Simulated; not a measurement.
# The gap of CsGeBr3 (R3m): a ladder of methods and an error budget, part 2 of 3

The study climbs from cheap functionals to G0W0 on CsGeBr3 (R3m) and then asks what each convergence step is worth.

Density functionals, hybrids, G0W0, plane waves, PAW. Known limits of the many-body steps: not at the basis limit; no spin-orbit coupling.

So far. Step 5 (r2SCAN): The gap stands +0.28 eV against PBE. Step 6 (HSE06): The gap stands +0.61 eV against PBE.

In doubt: the program warns that the response may not be converged on this k-mesh (step 9), which bears on dielectric and field responses; masses and optical values from hybrid runs of this build are listed as unsure (step 12), which bears on the screening that GW takes from such a start.

### 7. PBE0

PBE0 keeps its quarter of exact exchange at all distances, which suits crystals with ε∞ near 4 best.

This step: DFT, PBE0, plane waves, PAW.

File input.yaml:

```yaml
crystal:
  lattice:
    - [3.9692828316, 2.2916665113, 3.3349688208]
    - [-3.9692828316, 2.2916665113, 3.3349688208]
    - [0.0, -4.5833330226, 3.3349688208]
  atoms:
    - { symbol: Cs, position: [0.00130404, 0.00130404, 0.00130404] }
    - { symbol: Ge, position: [0.47708291, 0.47708291, 0.47708291] }
    - { symbol: Br, position: [0.02866813, 0.50547246, 0.50547246] }
    - { symbol: Br, position: [0.50547246, 0.50547246, 0.02866813] }
    - { symbol: Br, position: [0.50547246, 0.02866813, 0.50547246] }
kpoints:
  mp_grid: { grid: [4, 4, 4] }
  band_path:
    path:
      - [0.0, 0.0, 0.0]
      - [0.5, 0.5, 0.5]
      - [0.5185381913, 0.4814618087, 0.5]
      - [0.5, -0.4814618087, 0.4814618087]
      - [0.5, 0.0, 0.0]
      - [0.4907309044, -0.4907309044, 0.0]
      - [0.5092690956, 0.0, 0.4907309044]
      - [0.5, 0.0, 0.5]
    npoints: 1
hamiltonian:
  xc: pbe0
scf:
  occupations: { method: fixed }
  n_extra_bands: 5
output:
  forces: true
  stress: true
  eigenvalues: true
  write_density: true
  write_potential: true
  elf: true
  volumetric_format: npy
```

Launch:

```
> dft run input.yaml --threads 3 --pin off --max-ram 64512MiB --backend cuda --events-out ev --progress --plain --runs-dir out --devices 1 --max-vram 24GiB  # rebuilt from the run's record
```

Numbers of over 12 decimals in the logs are rounded to 6 here.

Output:

```text
[...]
GPUs: using 1 of 1 available (devices: 1).
[...]
GPU FFT provider: cuFFT
GPU libraries: cuBLAS 13.8.2, cuFFT 12.4.0, cuSOLVER 12.3.4
Crystal: 5 atoms, lattice volume = 182.015 Å³
Basis set: ecut = 420 eV, 3569 PW (Γ), exchange–correlation on 80×80×80 points (8 copies of the dense FFT grid, shifted against one another)
[...]
P = ⅓ Tr σ = 0.4005 GPa (4.005 kbar)
--- Band table (eV; the first three rows and the last of 13) ---
  k-point 0: bands = [... 18 lower, 0.3915, 0.5722, 0.5722, 0.6432, 7.7246, 8.5925, 8.5925, 8.9017, ... 1 higher]
  k-point 1: bands = [... 18 lower, 0.3330, 0.3666, 0.4913, 0.8466, 8.3569, 8.4686, 9.0461, 9.1018, ... 1 higher]
  k-point 2: bands = [... 18 lower, 0.2657, 0.2812, 0.4161, 1.4843, 6.8298, 9.2887, 9.5110, 9.7787, ... 1 higher]
  k-point 12: bands = [... 18 lower, 0.9318, 0.9318, 0.9436, 3.3345, 5.7951, 5.9969, 5.9969, 9.2774, ... 1 higher]
[key lines of the parts left out:]
Free energy (F): -18331.126241 eV
Fermi energy:    3.334518 eV
```

Elapsed: 34 s, on 1 × NVIDIA H100 80GB HBM3 (shared by 3 runs) with 3 threads of AMD EPYC 7R13 (Zen 3), shared host; peak memory 3.4 GiB.

Numbers from this step:

| Quantity | Value |
| --- | --- |
| gap | 2.461 eV |
| valence top at | T |
| conduction bottom at | T |
| least direct gap | 2.461 eV |

The gap stands +1.25 eV against PBE.

### 8. DDH-PBE0

Here the share of exact exchange is set once to one over ε∞ of the semilocal ground state, the screening that GW applies at long range.

This step: DFT, dielectric-dependent PBE0 (fraction 1/eps_inf of PBE), plane waves, PAW.

input.yaml: that of step 7 with these lines changed.

```diff
@@ -11,2 +11,3 @@
     - { symbol: Br, position: [0.50547246, 0.02866813, 0.50547246] }
+  host: atoms
 kpoints:
@@ -25,3 +26,6 @@
 hamiltonian:
-  xc: pbe0
+  xc:
+    exchange: pbe
+    correlation: pbe
+    exx: { coeff: inverse_dielectric }
 scf:
```

Output:

```text
[...]
the fraction of exact exchange is that of a crystal of Cs1Ge1Br3
GPUs: using 1 of 1 available (devices: 1).
[...]
a weight of exact exchange comes from the crystal, and the text's number only plans the run
Solving k-mesh 2×2×2 for the fraction of exact exchange
[...]
P = ⅓ Tr σ = 0.5022 GPa (5.022 kbar)
--- Band table (eV; the first three rows and the last of 13) ---
  k-point 0: bands = [... 18 lower, 0.6254, 0.7971, 0.7971, 0.8649, 7.6066, 8.4740, 8.4740, 8.7689, ... 1 higher]
  k-point 1: bands = [... 18 lower, 0.5667, 0.5942, 0.7180, 1.0513, 8.2267, 8.3336, 8.9237, 8.9783, ... 1 higher]
  k-point 2: bands = [... 18 lower, 0.4994, 0.5119, 0.6445, 1.6608, 6.7103, 9.1568, 9.3589, 9.6423, ... 1 higher]
  k-point 12: bands = [... 18 lower, 1.1560, 1.1560, 1.1685, 3.4642, 5.6878, 5.8903, 5.8903, 9.1522, ... 1 higher]
[key lines of the parts left out:]
Free energy (F): -18329.252868 eV
Fermi energy:    3.464229 eV
```

Run time: 57 s. Hardware: 1 × NVIDIA H100 80GB HBM3 (shared by 3 runs) with 3 threads; peak memory 3.5 GiB.

Numbers from this step:

```yaml
gap: 2.224 eV
valence_top_at: T
conduction_bottom_at: T
least_direct_gap: 2.224 eV
exact_exchange_fraction: 0.2045
```

The gap stands +1.01 eV against PBE; the share of exchange is 0.205, one over an ε∞ of 4.9.

### 9. Dielectric tensor

ε∞ sets how strongly the crystal screens. Perturbation theory gives it with local fields and without a sum over empty bands.

This step: dielectric response by perturbation theory, PBE, plane waves, PAW.

File input.yaml:

```yaml
crystal:
  lattice:
    - [3.9692828316, 2.2916665113, 3.3349688208]
    - [-3.9692828316, 2.2916665113, 3.3349688208]
    - [0.0, -4.5833330226, 3.3349688208]
  atoms:
    - { symbol: Cs, position: [0.00130404, 0.00130404, 0.00130404] }
    - { symbol: Ge, position: [0.47708291, 0.47708291, 0.47708291] }
    - { symbol: Br, position: [0.02866813, 0.50547246, 0.50547246] }
    - { symbol: Br, position: [0.50547246, 0.50547246, 0.02866813] }
    - { symbol: Br, position: [0.50547246, 0.02866813, 0.50547246] }
kpoints:
  mp_grid: { grid: [4, 4, 4] }
hamiltonian:
  xc: pbe
scf:
  occupations: { method: fixed }
dielectric: {}
```

Output:

```text
GPUs: using 1 of 1 available (devices: 1).
[...]
GPU FFT provider: cuFFT
GPU libraries: cuBLAS 13.8.2, cuFFT 12.4.0, cuSOLVER 12.3.4
Crystal: 5 atoms, lattice volume = 182.015 Å³
Basis set: ecut = 420 eV, 3569 PW (Γ), exchange–correlation on 80×80×80 points (8 copies of the dense FFT grid, shifted against one another)
Bands: 27, of which v1, the nominal top of the filled ones, is band 22 counted from 1 (21 counted from 0)
Symmetry: 6 space group operations
k-points: 24 of 64 (irreducible under 2 space group operations, time reversal used)
[...]
GPU buffer pool allocated for 64000 grid points (all kernels)
[...]
SCF iter   1: F=—  HF=-18320.940966 eV  |F-HF|=—  |Δ(HF+E_count)|=         —  Δρ=1.08e-3  dr2=2.93e-3  ethr=1.77e-3  ⟨swp⟩=5.9  Hψ=2686  notcnv=0  defer=64
[...]
SCF iter   8: F=-18320.941218 eV  HF=-18320.941218 eV  |F-HF|=1.89e-10  |Δ(HF+E_count)|=   2.70e-9  Δρ=1.80e-7  dr2=8.54e-11  ethr=1.00e-12  ⟨swp⟩=10.5  Hψ=3436  notcnv=0
SCF 1 converged in 8 iterations: F = -18320.941218 eV  dr2 = 8.54e-11
[...]
the response reads at least the filled bands of the reference SCF and the lowest empty band at each k-point, and that SCF's band table does not vouch for those bands. The notice of the band table in this run's record says why
[...]
SCF converged after 8 iterations
Free energy (F): -18320.941218 eV
[...]
Internal energy: -18320.941218 eV  (E = F + TS)
E sigma→0 (E₀):  -18320.941218 eV
Fermi energy:    4.020961 eV
[...]
--- Band table (eV; the first three rows and the last of 24) ---
  k-point 0: bands = [... 18 lower, 1.6646, 1.7952, 1.7952, 1.8502, 7.0820, 7.9393, 7.9393, 8.1683, ... 1 higher]
  k-point 1: bands = [... 18 lower, 1.6044, 1.6057, 1.7252, 1.9649, 7.6248, 7.7560, 8.3705, 8.4191, ... 1 higher]
  k-point 2: bands = [... 18 lower, 1.5365, 1.5388, 1.6598, 2.4388, 6.1924, 8.5540, 8.6794, 8.9904, ... 1 higher]
  k-point 23: bands = [... 18 lower, 2.1484, 2.1484, 2.1643, 4.0210, 5.2329, 5.4342, 5.4342, 8.5895, ... 1 higher]
--- Dielectric response (ions clamped): 3 representative field directions + reference, inside a basis on a mesh of 512 k-points (Σ response iterations 18) ---
  ε∞ (high-frequency dielectric tensor):
        4.928287     0.000000     0.000000
        0.000000     4.928287    -0.000000
        0.000000    -0.000000     4.805851
  Born effective charges Z* (e; rows j = field, columns β = displacement):
    site 0:
         1.36255    0.00000    0.00000
         0.00000    1.36255   -0.00000
         0.00000    0.00000    1.32933
    site 1:
         3.57752    0.00000    0.00000
         0.00000    3.57752   -0.00000
[...]
site 2:
[...]
site 3:
[...]
-0.00000    1.22719   -1.41711
    site 4:
        -2.14423    0.86176    1.13849
         0.86176   -1.14915   -0.65731
         1.06278   -0.61359   -1.41711
  Z* charge neutrality: 7.053e-3 e pre-enforcement
  solved inside a basis spanned on kpoints, on 8×8×8 k-points transformed towards the longest dipole, which do not settle them: ε∞ is read to err by 2.6e-2, Z* by 4.6e-2 e (field_mesh: kpoints solves on kpoints); Z* is corrected for what the basis lacks
```

Wall time 24 s (1 × NVIDIA H100 80GB HBM3 (shared by 3 runs) with 3 threads); peak memory 2.3 GiB.

This step gave:

```
stated error of ε∞ : 0.026
```

One over ε∞ averages 0.20, somewhat under the quarter of exact exchange in PBE0.

High-frequency dielectric tensor:

```
4.93 0.00 0.00
0.00 4.93 0.00
0.00 0.00 4.81
```

### 10. G0W0, 4×4×4 mesh, 352 empty bands, screening to 90 eV

G0W0 replaces the xc potential by the self-energy, built once from these orbitals. Only a window of levels is corrected, while the sums run over the empty bands that the input names.

This step: G0W0 on PBE, plane waves, PAW.

input.yaml: that of step 9 with these lines changed.

```diff
@@ -17,2 +17,7 @@
   occupations: { method: fixed }
-dielectric: {}
+gw:
+  n_empty_bands: 352
+  ecut_chi: 90.0
+  qp_bands: [v2, c2]
+  qp_kpoints: band_edges
+  screening: { model: contour_deformation }
```

Output:

```text
GPUs: using 1 of 1 available (devices: 1).
[...]
GPU FFT provider: cuFFT
GPU libraries: cuBLAS 13.8.2, cuFFT 12.4.0, cuSOLVER 12.3.4
Crystal: 5 atoms, lattice volume = 182.015 Å³
Basis set: ecut = 420 eV, 3569 PW (Γ)
Bands: 27, of which v1, the nominal top of the filled ones, is band 22 counted from 1 (21 counted from 0)
Symmetry: 6 space group operations
[...]
k-points: 13 of 64 (time reversal used)
[...]
6    24      5.9021    -8.6910    -3.4867   -12.6258  0.7627     6.3559     6.3501  root
[...]
12    21      2.1643   -19.7570     2.7887   -15.9931  0.7385     1.1431     1.1890  root
    12    22      4.0210   -17.9240     0.8672   -16.5773  0.7584     3.5358     3.5416  root
    12    23      5.2329    -8.4956    -3.3316   -12.2568  0.7717     5.6674     5.6625  root
    12    24      5.4342    -8.1714    -3.3664   -11.9441  0.7698     5.8450     5.8406  root
[key lines of the parts left out:]
SCF converged after 6 iterations
Free energy (F): -18320.941530 eV
Fermi energy:    4.020976 eV
```

It took 11 s on 1 × NVIDIA H100 80GB HBM3 (shared by 3 runs) with 3 threads; peak memory 1.8 GiB.

This step gave:

```
bands summed                                 : 374
RPA ε∞ on this mesh (eigenvalues)            : 5.774, 5.774, 6.064
plane waves in the screening matrix          : 353
G0W0 gap on the mesh                         : 2.121 eV
k of the valence top                         : -0.5, -0.5, -0.5
k of the conduction bottom                   : -0.5, -0.5, -0.5
starting gap on the mesh                     : 1.212 eV
least direct G0W0 gap on the computed points : 2.121 eV
```

The gap on the mesh goes from 1.21 eV to 2.12 eV, a correction of +0.91 eV. Between the two edge states, bare exchange in place of the xc potential would open the gap by 5.11 eV, and correlation takes back 4.20 eV.

### 11. G0W0, 4×4×4 mesh, 998 empty bands, screening to 180 eV

Another rung: the empty bands reach about as high as the screening cutoff, so the two stay in balance.

input.yaml: that of step 10 with these lines changed.

```diff
@@ -18,4 +18,4 @@
 gw:
-  n_empty_bands: 352
-  ecut_chi: 90.0
+  n_empty_bands: 998
+  ecut_chi: 180.0
   qp_bands: [v2, c2]
```

Output:

```text
GPUs: using 1 of 1 available (devices: 1).
[...]
GPU FFT provider: cuFFT
GPU libraries: cuBLAS 13.8.2, cuFFT 12.4.0, cuSOLVER 12.3.4
Crystal: 5 atoms, lattice volume = 182.015 Å³
Basis set: ecut = 420 eV, 3569 PW (Γ)
Bands: 27, of which v1, the nominal top of the filled ones, is band 22 counted from 1 (21 counted from 0)
Symmetry: 6 space group operations
[...]
k-points: 13 of 64 (time reversal used)
[...]
GPU buffer pool allocated for 64000 grid points (all kernels)
[...]
SCF iter   1: F=—  HF=-18320.941313 eV  |F-HF|=—  |Δ(HF+E_count)|=         —  Δρ=1.08e-3  dr2=2.93e-3  ethr=1.77e-3  ⟨swp⟩=5.8  Hψ=1457  notcnv=0  defer=34
[...]
SCF iter   6: F=-18320.941530 eV  HF=-18320.941530 eV  |F-HF|=2.96e-8  |Δ(HF+E_count)|=   3.19e-7  Δρ=3.60e-6  dr2=2.65e-8  ethr=2.27e-10  ⟨swp⟩=11.4  Hψ=1633  notcnv=0
SCF 1 converged in 6 iterations: F = -18320.941530 eV  dr2 = 2.65e-8
[...]
G₀W₀ screening: q 1/13
[... further progress lines ...]
[...]
SCF converged after 6 iterations
Free energy (F): -18320.941530 eV
[...]
Internal energy: -18320.941530 eV  (E = F + TS)
E sigma→0 (E₀):  -18320.941530 eV
Fermi energy:    4.020976 eV
[...]
--- Band table (eV; the first three rows and the last of 13) ---
  k-point 0: bands = [... 18 lower, 1.6646, 1.7952, 1.7952, 1.8502, 7.0819, 7.9392, 7.9392, 8.1683, ... 1 higher]
  k-point 1: bands = [... 18 lower, 1.6043, 1.6057, 1.7252, 1.9649, 7.6248, 7.7559, 8.3704, 8.4190, ... 1 higher]
  k-point 2: bands = [... 18 lower, 1.5365, 1.5388, 1.6598, 2.4388, 6.1924, 8.5539, 8.6794, 8.9903, ... 1 higher]
  k-point 12: bands = [... 18 lower, 2.1484, 2.1484, 2.1643, 4.0210, 5.2329, 5.4342, 5.4342, 8.5895, ... 1 higher]
[...]
`?` marks the rows in doubt; gw_qp.tsv's column doubts and the gw_qp event give each row's grounds
[...]
0    21      1.7952   -19.4744     2.5548   -15.7470  0.7335     0.5086     0.6226  root ?
     0    22      1.8502   -19.2747     2.5070   -15.6193  0.7304     0.6033     0.7018  root
     0    23      7.0819    -4.1310    -3.4648    -7.7854  0.8114     7.2723     7.2715  root
     0    24      7.9392    -3.6413    -3.4424    -7.3663  0.8102     8.2238     8.2217  root
     6    21      2.1440   -19.6976     2.5109   -15.9381  0.7362     0.8322     0.8954  root ?
     6    22      3.2522   -18.0832     0.9819   -16.2295  0.7506     2.3523     2.3804  root
     6    23      5.7290    -8.8016    -3.6452   -12.7109  0.7647     5.9948     5.9930  root
     6    24      5.9021    -8.6910    -3.6731   -12.6258  0.7621     6.1656     6.1638  root
    10    21      2.1520   -19.7215     2.5092   -15.9634  0.7362     0.8403     0.9031  root ?
    10    22      3.4368   -17.6966     0.7886   -16.0720  0.7528     2.5767     2.6009  root
    10    23      5.5208    -8.7183    -3.5735   -12.5446  0.7675     5.7752     5.7736  root
    10    24      5.6766    -8.5176    -3.5924   -12.3576  0.7656     5.9257     5.9241  root
    12    21      2.1643   -19.7570     2.5088   -15.9931  0.7364     0.8492     0.9091  root ?
    12    22      4.0210   -17.9240     0.5364   -16.5773  0.7568     3.1901     3.2108  root
    12    23      5.2329    -8.4956    -3.5148   -12.2568  0.7712     5.4808     5.4794  root
    12    24      5.4342    -8.1714    -3.5338   -11.9441  0.7694     5.6746     5.6732  root
```

It took 59 s on 1 × NVIDIA H100 80GB HBM3 (shared by 3 runs) with 3 threads; peak memory 4.2 GiB.

Numbers from this step:

| Property | Result |
| --- | --- |
| bands summed | 1020 |
| RPA ε∞ on this mesh (eigenvalues) | 5.769, 5.769, 6.058 |
| plane waves in the screening matrix | 1009 |
| q-points in the mesh | 64 |
| G0W0 gap on the mesh | 2.269 eV |
| k of the valence top | -0.5, -0.5, -0.5 |
| k of the conduction bottom | -0.5, -0.5, -0.5 |
| starting gap on the mesh | 1.212 eV |
| Z at the valence top | 0.7568 |
| Z at the conduction bottom | 0.7712 |
| least direct G0W0 gap on the computed points | 2.269 eV |

Against the run with 4×4×4 mesh, 352 empty bands, screening to 90 eV, the gap moves by +0.15 eV.

Limits: finite bands, cutoff and mesh; no spin-orbit coupling. v1 is the top filled band, c1 the lowest empty one. The levels before and after the correction (eV, zero at the valence-band top of each column):

|  | conduction bottom | valence top |
| --- | --- | --- |
| Kohn-Sham | 1.21 | 0.00 |
| G0W0 | 2.27 | 0.00 |

|  | level | occupation | energy (eV) |
| --- | --- | --- | --- |
| Kohn-Sham | (-0.5 -0.5 -0.5) v2 | 2 | -1.857 |
| Kohn-Sham | (-0.5 -0.5 -0.5) v1 | 2 | 0.000 |
| Kohn-Sham | (-0.5 -0.5 -0.5) c1 | 0 | 1.212 |
| Kohn-Sham | (-0.5 -0.5 -0.5) c2 | 0 | 1.413 |
| G0W0 | (-0.5 -0.5 -0.5) v2 | 2 | -2.302 |
| G0W0 | (-0.5 -0.5 -0.5) v1 | 2 | 0.000 |
| G0W0 | (-0.5 -0.5 -0.5) c1 | 0 | 2.269 |
| G0W0 | (-0.5 -0.5 -0.5) c2 | 0 | 2.462 |

How the two edges are built up, in eV (the quasiparticle level is the starting level plus Σx plus Σc less Vxc):

| run | edge | start | Σx | Σc | Vxc | Z | QP |
| --- | --- | --- | --- | --- | --- | --- | --- |
| 374 bands | valence top | 4.02 | -17.92 | 0.87 | -16.58 | 0.76 | 3.54 |
| 374 bands | conduction bottom | 5.23 | -8.50 | -3.33 | -12.26 | 0.77 | 5.66 |
| 1020 bands | valence top | 4.02 | -17.92 | 0.54 | -16.58 | 0.76 | 3.21 |
| 1020 bands | conduction bottom | 5.23 | -8.50 | -3.51 | -12.26 | 0.77 | 5.48 |

### 12. G0W0@HSE06, 4×4×4 mesh, 998 empty bands, screening to 180 eV

One-shot GW remembers its start. Another functional's orbitals and levels show by how much.

This step: G0W0 on HSE06, plane waves, PAW.

input.yaml: that of step 11 with these lines changed.

```diff
@@ -14,3 +14,3 @@
 hamiltonian:
-  xc: pbe
+  xc: hse06
 scf:
```

Output:

```text
GPUs: using 1 of 1 available (devices: 1).
[...]
GPU FFT provider: cuFFT
GPU libraries: cuBLAS 13.8.2, cuFFT 12.4.0, cuSOLVER 12.3.4
Crystal: 5 atoms, lattice volume = 182.015 Å³
Basis set: ecut = 420 eV, 3569 PW (Γ)
Bands: 27, of which v1, the nominal top of the filled ones, is band 22 counted from 1 (21 counted from 0)
Symmetry: 6 space group operations
[...]
k-points: 13 of 64 (time reversal used)
[...]
3    23      7.8310    -8.8137    -3.9168   -12.9118  0.7809     8.0130     8.0122  root
     3    24      7.9099    -8.9820    -3.9937   -13.1532  0.7721     8.0883     8.0875  root
[...]
12    21      1.3243   -19.7633     2.1082   -16.8395  0.7735     0.4938     0.5088  root
    12    22      3.6594   -17.8441     0.4306   -16.7508  0.7912     2.9900     2.9967  root
    12    23      5.4783    -8.2822    -3.4010   -11.8715  0.8037     5.6670     5.6665  root
    12    24      5.6745    -7.8701    -3.4085   -11.4586  0.8018     5.8550     5.8545  root
[key lines of the parts left out:]
Free energy (F): -18332.392684 eV
Fermi energy:    3.659398 eV
```

The job ended after 2.4 min (1 × NVIDIA H100 80GB HBM3 (shared by 3 runs) with 3 threads; peak memory 4.6 GiB; 3.2 min of CPU time).

Numbers from this step:

| Quantity | Value |
| --- | --- |
| bands summed | 1020 |
| RPA ε∞ on this mesh (eigenvalues) | 4.310, 4.310, 4.324 |
| plane waves in the screening matrix | 1009 |
| G0W0 gap on the mesh | 2.670 eV |
| k of the valence top | -0.5, -0.5, -0.5 |
| k of the conduction bottom | -0.5, -0.5, -0.5 |
| starting gap on the mesh | 1.819 eV |
| least direct G0W0 gap on the computed points | 2.670 eV |

Against the run with 4×4×4 mesh, 998 empty bands, screening to 180 eV on PBE, the gap moves by +0.40 eV, while the start moved by +0.61 eV.

[end of part 2 of 3]

[Paths, hosts, dates, memory and timing lines, banners, echoed tables and standing remarks are left out of the program output.]

[Logs are printed without paths, hosts, clocks, repeated set-up lines and the standing remarks that a program may print on its own settings, such as how far it seeks lower states.]

[Runs of the session that timed out or met a known fault of the program may be left out.]

[Cells called generated may have been cut or substituted from an entry of the Crystallography Open Database or the Materials Project.]

[Hosts, paths, dates, database ids (printed as entryN), source tags and the programs' standing remarks are cut or masked in the printed files.]
